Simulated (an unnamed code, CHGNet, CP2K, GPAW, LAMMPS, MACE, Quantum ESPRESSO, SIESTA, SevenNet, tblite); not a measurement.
# From one method to another: forces in water on Al(111) at 330 K (96 atoms)

20 H2O placed at random, at 0.997 g/cm³, on a fixed slab of Al(111), 3 layers of 3 x 4 atoms, a = 4.05 Å, under 10 Å of vacuum; overlaps pushed apart, then 10 ps at 400 K with 12-6 metals of Heinz, Vaia, Farmer and Naik (J. Phys. Chem. C 112, 17281 (2008)); SPC/E water (Berendsen, Grigera and Straatsma, J. Phys. Chem. 91, 6269 (1987)). Snapshot after 20 ps at 330 K and fixed volume.

Two calculations on one geometry. First: machine-learned interatomic potential MACE MP-0b2 small, trained on PBE(+U) plane-wave data (MACE MP-0b2 small). Second: Kohn-Sham DFT, PBE, PAW, plane waves (unnamed code; cutoff 420 eV, Γ point, fermi-dirac smearing of 0.05 eV; PAW set soft_2).

Cell vectors (Å):

```
8.591 0.000 0.000
0.000 9.920 0.000
0.000 0.000 23.017
```

Atom, position (Å) and force of the first calculation (eV/Å):

```
1 Al 1.432 0.827 0.000 0.002 -0.002 0.058
2 Al 4.296 0.827 0.000 0.002 -0.002 0.053
3 Al 7.160 0.827 0.000 -0.004 0.000 0.061
4 Al 0.000 3.307 0.000 -0.002 0.004 0.054
5 Al 2.864 3.307 0.000 0.003 0.000 0.056
6 Al 5.728 3.307 0.000 -0.002 0.000 0.055
7 Al 1.432 5.787 0.000 0.002 0.004 0.060
8 Al 4.296 5.787 0.000 0.001 0.000 0.061
9 Al 7.160 5.787 0.000 -0.001 0.003 0.057
10 Al 0.000 8.267 0.000 0.001 -0.001 0.055
11 Al 2.864 8.267 0.000 0.003 -0.003 0.052
12 Al 5.728 8.267 0.000 -0.005 -0.003 0.053
13 Al 0.000 1.653 2.338 -0.007 -0.003 0.115
14 Al 2.864 1.653 2.338 0.022 0.004 0.063
15 Al 5.728 1.653 2.338 -0.008 -0.006 0.067
16 Al 1.432 4.133 2.338 -0.014 0.013 0.088
17 Al 4.296 4.133 2.338 0.008 0.037 0.070
18 Al 7.160 4.133 2.338 0.003 -0.012 0.047
19 Al 0.000 6.614 2.338 0.021 -0.008 0.056
20 Al 2.864 6.614 2.338 0.004 0.010 0.071
21 Al 5.728 6.614 2.338 -0.017 0.007 0.061
22 Al 1.432 9.094 2.338 0.015 -0.019 0.061
23 Al 4.296 9.094 2.338 -0.001 -0.026 0.058
24 Al 7.160 9.094 2.338 0.003 -0.018 0.083
25 Al 0.000 0.000 4.676 0.023 -0.040 -0.004
26 Al 2.864 0.000 4.676 -0.043 -0.011 -0.016
27 Al 5.728 0.000 4.676 0.035 0.220 0.387
28 Al 1.432 2.480 4.676 0.076 -0.018 -0.085
29 Al 4.296 2.480 4.676 0.040 0.051 -0.173
30 Al 7.160 2.480 4.676 -0.104 0.050 -0.058
31 Al 0.000 4.960 4.676 0.016 0.079 -0.098
32 Al 2.864 4.960 4.676 0.044 -0.032 0.077
33 Al 5.728 4.960 4.676 -0.054 -0.086 -0.102
34 Al 1.432 7.440 4.676 -0.049 -0.020 -0.136
35 Al 4.296 7.440 4.676 -0.048 -0.010 -0.072
36 Al 7.160 7.440 4.676 -0.015 -0.104 -0.056
37 O 6.290 3.516 12.144 -0.322 0.148 0.539
38 H 5.717 3.759 11.362 -0.205 -0.148 0.518
39 H 5.794 3.707 12.992 0.548 -0.159 -1.222
40 O 2.577 2.082 11.566 -0.158 -0.107 0.408
41 H 3.376 2.532 11.169 -0.574 0.122 0.146
42 H 1.997 2.765 12.012 0.417 -0.446 -0.876
43 O 0.189 7.084 10.898 0.306 -0.731 -0.318
44 H 0.186 6.234 11.424 0.563 0.331 -0.603
45 H 0.615 6.923 10.008 -0.374 -0.077 0.979
46 O 3.403 6.186 9.922 0.414 -0.166 1.164
47 H 3.503 6.580 9.009 0.199 0.121 0.407
48 H 3.972 6.694 10.568 -0.547 -0.427 -0.966
49 O 3.577 9.903 9.878 -0.169 0.140 0.432
50 H 2.978 0.624 10.358 1.016 -0.360 0.204
51 H 4.490 0.010 10.286 -0.869 0.436 -0.235
52 O 0.727 7.769 7.813 -0.348 0.376 0.156
53 H 0.220 7.184 7.181 0.015 0.545 0.464
54 H 0.157 8.546 8.080 0.612 -0.849 -0.638
55 O 5.985 0.890 7.373 -0.250 0.282 -0.678
56 H 5.878 9.838 7.583 0.332 0.336 0.297
57 H 6.824 1.232 7.794 -0.062 -0.883 -0.286
58 O 0.373 4.313 8.456 -0.076 -0.136 0.093
59 H 8.529 3.422 8.326 0.265 0.687 -0.130
60 H 8.451 5.010 7.956 -0.204 -0.433 0.270
61 O 6.242 7.851 10.939 -0.285 0.341 0.116
62 H 6.281 8.699 11.468 0.073 -0.732 -0.526
63 H 7.086 7.333 11.079 -0.375 0.739 -0.174
64 O 4.366 3.484 10.160 0.237 0.084 -0.290
65 H 4.689 3.224 9.250 -0.373 0.554 0.725
66 H 3.772 4.285 10.086 0.584 -0.025 -0.428
67 O 5.504 3.567 7.351 0.157 0.318 -0.154
68 H 5.563 2.569 7.347 -0.383 0.185 -0.174
69 H 4.545 3.845 7.303 0.071 -0.487 0.104
70 O 3.445 7.343 7.624 -0.134 -0.263 -0.552
71 H 2.468 7.543 7.697 -0.048 0.133 -0.283
72 H 3.594 6.678 6.893 -0.261 0.311 0.084
73 O 2.830 3.690 7.481 -0.108 0.027 -0.368
74 H 2.061 4.255 7.780 0.035 -0.916 0.018
75 H 2.578 2.724 7.541 0.082 0.621 0.051
76 O 8.366 1.470 8.297 0.834 0.249 0.670
77 H 0.591 1.292 7.749 -0.375 -0.117 0.505
78 H 8.567 1.296 9.261 -0.052 -0.051 -0.885
79 O 7.256 6.056 7.255 -0.143 -0.488 -0.690
80 H 6.663 5.327 6.911 0.093 0.427 0.464
81 H 6.699 6.845 7.514 -0.253 0.009 0.222
82 O 2.573 0.730 7.488 -0.415 0.190 -0.220
83 H 3.265 0.376 6.859 -0.282 0.150 0.594
84 H 2.775 0.417 8.416 0.745 -0.108 -0.575
85 O 6.388 0.829 11.140 -0.242 0.167 0.069
86 H 6.232 1.707 11.592 0.435 -0.638 -0.150
87 H 7.349 0.570 11.237 -0.308 0.409 0.151
88 O 0.510 4.072 11.410 -0.466 0.355 -0.173
89 H 8.190 3.753 11.668 0.497 0.421 -0.370
90 H 0.521 4.302 10.437 -0.290 -0.511 0.584
91 O 5.850 8.218 8.096 0.451 -0.008 0.123
92 H 4.864 8.093 7.979 0.258 -0.171 0.225
93 H 6.080 8.164 9.067 -0.426 -0.015 0.009
94 O 0.331 9.815 11.313 0.921 -0.032 -0.280
95 H 0.349 8.817 11.251 0.271 0.494 0.117
96 H 1.264 0.239 11.412 -1.005 -0.280 0.159
```

Q: Give the forces of the second method.

Atom and force (eV/Å):

```
1 0.091 -0.062 0.519
2 -0.065 -0.007 0.478
3 -0.035 -0.118 0.457
4 -0.020 -0.029 0.523
5 -0.014 -0.025 0.484
6 0.023 0.015 0.463
7 0.028 0.000 0.438
8 -0.010 -0.041 0.454
9 -0.023 0.017 0.409
10 -0.001 0.015 0.466
11 -0.063 -0.049 0.457
12 0.066 -0.028 0.439
13 0.001 -0.013 0.017
14 0.037 -0.004 -0.048
15 -0.036 0.002 -0.005
16 0.044 0.001 -0.021
17 0.010 -0.025 0.022
18 -0.035 -0.060 -0.062
19 0.061 0.054 0.013
20 -0.060 -0.019 -0.035
21 0.000 0.013 -0.006
22 -0.046 0.012 -0.018
23 -0.007 0.040 -0.039
24 0.018 -0.009 -0.049
25 -0.034 0.117 -0.620
26 -0.111 -0.111 -1.047
27 0.092 0.124 -0.330
28 -0.029 0.040 -0.665
29 -0.038 0.025 -0.861
30 0.076 -0.034 -0.690
31 0.091 -0.096 -0.708
32 -0.068 -0.072 -0.508
33 -0.122 -0.118 -0.949
34 0.016 0.043 -0.736
35 0.090 0.129 -0.794
36 -0.057 0.099 -0.713
37 -0.307 0.167 0.738
38 -0.271 -0.126 0.508
39 0.528 -0.160 -1.377
40 -0.225 -0.027 0.612
41 -0.633 0.111 0.074
42 0.574 -0.539 -0.980
43 0.284 -0.741 -0.147
44 0.597 0.420 -0.745
45 -0.373 -0.128 0.983
46 0.372 -0.105 1.215
47 0.243 0.065 0.623
48 -0.593 -0.456 -1.116
49 -0.161 0.130 0.594
50 1.153 -0.386 0.153
51 -1.008 0.473 -0.305
52 -0.448 0.348 0.422
53 0.051 0.702 0.582
54 0.649 -1.034 -0.693
55 -0.209 0.358 -0.141
56 0.372 0.428 0.370
57 -0.191 -0.963 -0.257
58 -0.142 -0.094 0.058
59 0.261 0.803 -0.095
60 -0.195 -0.585 0.502
61 -0.283 0.335 0.295
62 0.115 -0.848 -0.583
63 -0.422 0.855 -0.217
64 0.245 0.073 -0.126
65 -0.408 0.641 0.742
66 0.672 -0.082 -0.498
67 0.013 0.185 0.443
68 -0.467 0.412 -0.180
69 0.269 -0.622 0.072
70 -0.212 -0.363 -0.214
71 0.170 0.103 -0.391
72 -0.415 0.420 0.238
73 -0.208 0.008 0.086
74 0.128 -0.986 0.005
75 0.134 0.727 -0.017
76 0.971 0.153 0.744
77 -0.438 -0.104 0.615
78 -0.007 -0.022 -1.050
79 -0.173 -0.420 -0.032
80 0.303 0.605 0.483
81 -0.304 -0.178 0.178
82 -0.434 0.328 0.267
83 -0.318 0.275 0.839
84 0.827 -0.140 -0.672
85 -0.108 0.175 0.128
86 0.489 -0.756 -0.192
87 -0.469 0.496 0.162
88 -0.547 0.347 -0.059
89 0.611 0.454 -0.492
90 -0.327 -0.556 0.611
91 0.362 0.083 0.280
92 0.355 -0.222 0.303
93 -0.516 -0.010 -0.093
94 0.962 -0.027 -0.190
95 0.339 0.586 0.093
96 -1.109 -0.417 0.110
```

The two sets differ by 202 meV/Å r.m.s., 47 % of the r.m.s. force of the unnamed-code run. Machine-learned potentials mimic data converged in k, so the reference's own k-point error enters their differences. The network of contacts between molecules at the start is that of the classical potential that made the cell, and needn't be the one that DFT or experiment would give. The electronic-structure runs sample only Γ, in a cell whose shortest periodic width is 9 Å.

Wall times of the underlying runs (Al9H10O5, 96 atoms), on shared hosts:

| program | run | level | k-mesh | cutoff | hardware | wall time |
| --- | --- | --- | --- | --- | --- | --- |
| unnamed code | SCF | PBE | 1×1×1 | 420 eV | 4 threads of Arm Neoverse N1 | 32 s |

[Logs are printed without paths, hosts, clocks, repeated set-up lines and the standing remarks that a program may print on its own settings, such as how far it seeks lower states.]

[Hosts, paths, dates, database ids (printed as entryN), source tags and the programs' standing remarks are cut or masked in the printed files.]

[This study's Quantum ESPRESSO runs used version 7.5.]
